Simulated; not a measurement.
**Magnetic state of Fe in P-1, not its usual structure from several starts**

Does Fe in P-1, not its usual structure prefer parallel or opposed moments?

Calculated with an electronic-structure code; PBEsol; plane-wave spin-polarised DFT, collinear, default PAW files, self-consistent single point.

Report form: the programs' logs are mostly left out.

This is not the structure that Fe takes at ambient pressure and room temperature (bcc); it is a model or a phase of other conditions.

**1. Set-up**

It takes space group P-1 (No. 2, triclinic). Conventional cell: a = 2.415 Å, b = 2.647 Å, c = 4.273 Å, α = 89.96°, β = 89.90°, γ = 63.01°. Nearest to Fe lie 12 Fe at 2.42 to 2.69 Å.

**2. Order 1, typed as ferro ++**

The density is converged from the given moments; the state reached depends on that start.

All moments start parallel, the simplest order.

input.yaml reads:

```yaml
crystal:
  lattice:
    - [2.4153734936, 0.0, 0.0]
    - [1.2012560615, 2.3586740141, 0.0]
    - [0.0072576999, -0.0001609533, 4.2730867543]
  atoms:
    - { symbol: Fe, position: [0.86300463, 0.77051534, 0.7500009], spin: 2.8 }
    - { symbol: Fe, position: [0.13699537, 0.22948466, 0.24999909], spin: 2.8 }
magnetization:
  spin_polarized: true
kpoints:
  mp_grid: { grid: [18, 16, 10] }
hamiltonian:
  xc: pbesol
scf:
  occupations: { method: fermi_dirac, width: 0.15 }
  lower_state_search: "off"
checkpoint:
  write: ground.run
  compress: false
  write_wavefunctions: false
  write_every: 100000
```

The run is started by

```console
dft run input.yaml --threads 2 --pin off --max-ram 5120MiB --backend cpu --events-out ev --progress --plain --runs-dir out
```

Run time: 49 s. Hardware: 2 threads of Arm Neoverse V2, shared host; peak memory 1.2 GiB; 94 s of CPU time.

Site moment by atom:

```csv
atom,site moment (μB)
Fe1,2.48
Fe2,2.48
```

The run ends ferromagnetic, with moments up to 2.48 μB.

**3. Start 2: antiferro +−**

Now an order with opposed moments, at the same cutoff and smearing.

input.yaml, as its differences from that of step 2:

```diff
@@ -7,3 +7,3 @@
     - { symbol: Fe, position: [0.86300463, 0.77051534, 0.7500009], spin: 2.8 }
-    - { symbol: Fe, position: [0.13699537, 0.22948466, 0.24999909], spin: 2.8 }
+    - { symbol: Fe, position: [0.13699537, 0.22948466, 0.24999909], spin: -2.8 }
 magnetization:
```

Elapsed: 1.9 min, on 2 threads; peak memory 1.6 GiB.

Site moment by atom:

| atom | site moment (μB) |
| --- | --- |
| Fe1 | 2.00 |
| Fe2 | -2.00 |

The run ends antiferromagnetic, with moments up to 2.00 μB, 65.3 meV an atom above the first run in free energy.

**4. Start 3: antiferro q=(1/2,1/2,1/2) +−+−**

Wavevectors q are in fractions of the reciprocal vectors of the first cell as typed.

The cell is doubled to 4 atoms to hold this order.

input.yaml, the sections that differ from step 3:

```yaml
crystal:
  lattice:
    - [4.8307469872, 0.0, 0.0]
    - [3.6166295551, 2.3586740141, 0.0]
    - [2.4226311935, -0.0001609533, 4.2730867543]
  atoms:
    - { symbol: Fe, position: [0.671244195, 0.77051534, 0.7500009], spin: 2.8 }
    - { symbol: Fe, position: [0.171244195, 0.77051534, 0.7500009], spin: -2.8 }
    - { symbol: Fe, position: [0.82875581, 0.22948466, 0.24999909], spin: 2.8 }
    - { symbol: Fe, position: [0.32875581, 0.22948466, 0.24999909], spin: -2.8 }
kpoints:
  mp_grid: { grid: [14, 15, 9] }
# magnetization, hamiltonian, scf, checkpoint: as in step 3
```

Run time: 87 s. Hardware: 2 threads; peak memory 2.3 GiB; 2.8 min of CPU time.

Site moment by atom:

```
atom  site moment (μB)
 Fe1              1.92
 Fe2             -1.92
 Fe3              1.92
 Fe4             -1.92
```

The run ends antiferromagnetic, with moments up to 1.92 μB, 102 meV an atom above the first run in free energy.

**5. Start 4: antiferro q=(0,1/2,1/2) +−−+**

A self-consistent run from these starting moments shows which magnetic state they lead to.

This order needs a doubled cell of 4 atoms.

This run holds the same structure in another cell (a 4.831 → 2.415 Å, b 4.318 → 5.294 Å, c 4.912 → 5.028 Å, α 65.6 → 58.2°, β 60.4 → 76.1°, γ 33.1 → 63.0°).

input.yaml, the sections that differ from step 4:

```yaml
crystal:
  lattice:
    - [2.4153734936, 0.0, 0.0]
    - [2.402512123, 4.7173480282, 0.0]
    - [1.2085137614, 2.3585130608, 4.2730867543]
  atoms:
    - { symbol: Fe, position: [0.86300463, 0.01025722, 0.7500009], spin: 2.8 }
    - { symbol: Fe, position: [0.86300463, 0.51025722, 0.7500009], spin: -2.8 }
    - { symbol: Fe, position: [0.13699537, 0.989742785, 0.24999909], spin: -2.8 }
    - { symbol: Fe, position: [0.13699537, 0.489742785, 0.24999909], spin: 2.8 }
kpoints:
  mp_grid: { grid: [17, 9, 9] }
# magnetization, hamiltonian, scf, checkpoint: as in step 4
```

Wall time 57 s (2 threads); peak memory 1.7 GiB.

The run ends antiferromagnetic, with moments up to 2.02 μB, 47.4 meV an atom above the first run in free energy.

**6. Run 5 (antiferro q=(0,0,1/2) +−+−)**

This order needs a doubled cell of 4 atoms.

This run holds the same structure in another cell (b 5.294 → 2.647 Å, c 5.028 → 8.546 Å, α 58.2 → 90.0°, β 76.1 → 89.9°).

input.yaml, the sections that differ from step 5:

```yaml
crystal:
  lattice:
    - [2.4153734936, 0.0, 0.0]
    - [1.2012560615, 2.3586740141, 0.0]
    - [0.0145153998, -0.0003219066, 8.5461735086]
  atoms:
    - { symbol: Fe, position: [0.86300463, 0.77051534, 0.37500045], spin: 2.8 }
    - { symbol: Fe, position: [0.86300463, 0.77051534, 0.87500045], spin: -2.8 }
    - { symbol: Fe, position: [0.13699537, 0.22948466, 0.124999545], spin: 2.8 }
    - { symbol: Fe, position: [0.13699537, 0.22948466, 0.624999545], spin: -2.8 }
kpoints:
  mp_grid: { grid: [18, 16, 5] }
# magnetization, hamiltonian, scf, checkpoint: as in step 5
```

It took 58 s on 2 threads; peak memory 1.8 GiB.

The run ends antiferromagnetic, with moments up to 2.18 μB, 16.7 meV an atom above the first run in free energy.

**7. Energies of the orders**

Lowest of the starts tried; no proof of the ground state. Ranking, by row:

```csv
typed order,final state,order kept,energy over the lowest (meV an atom),energy (meV a magnetic atom),largest moment (μB),net moment (μB a cell),atoms
ferro ++,ferromagnetic,yes,0,0,2.477,4.938,2
"antiferro q=(0,0,1/2) +-+-",antiferromagnetic,yes,16.72,16.72,2.18,0,4
"antiferro q=(0,1/2,1/2) +--+",antiferromagnetic,yes,47.36,47.36,2.017,0,4
antiferro +-,antiferromagnetic,yes,65.27,65.27,2.002,0,2
"antiferro q=(1/2,1/2,1/2) +-+-",antiferromagnetic,yes,101.8,101.8,1.922,0,4
```

**8. What came out**

```
lowest state found                : ferromagnetic (typed ferro ++)
largest site moment in that state : 2.48 μB
net moment a cell in that state   : 4.94 μB
next state                        : antiferromagnetic, 16.7 meV a magnetic atom higher
```

In words: Of the runs that finished, the ferromagnetic state from the start «ferro ++» lies lowest, with moments up to 2.48 μB, 17 meV a magnetic atom below the next, an antiferromagnetic state. These are free energies at a smearing of 0.15 eV; extrapolated to zero width the step to the next state is 26.2 meV a magnetic atom.

Caveats: The k meshes of the cells are not all equivalent, which blurs small differences. Only free energies at a smearing of 0.15 eV are compared; with states at the Fermi level the differences shift at zero width. Only 5 distinct end states were reached, which is no proof of the ground state: further patterns and wavevectors are not in the ranking. The cell is a computed entry of a database, at its computed volume; whether it is the phase that this substance takes at low temperature was not checked, so the results belong to this structure alone. The program's own search for lower states was off in the run that this rests on.

[Logs and program files are shortened in this print: banners, set-up blocks, solver, clock and traceback lines can be left out without a mark of their own.]

[Logs are printed without paths, hosts, clocks, repeated set-up lines and the standing remarks that a program may print on its own settings, such as how far it seeks lower states.]

[Hosts, paths, dates, database ids (printed as entryN), source tags and the programs' standing remarks are cut or masked in the printed files.]

[Where a cell is said to come from a database of computed structures, the database is the Materials Project.]
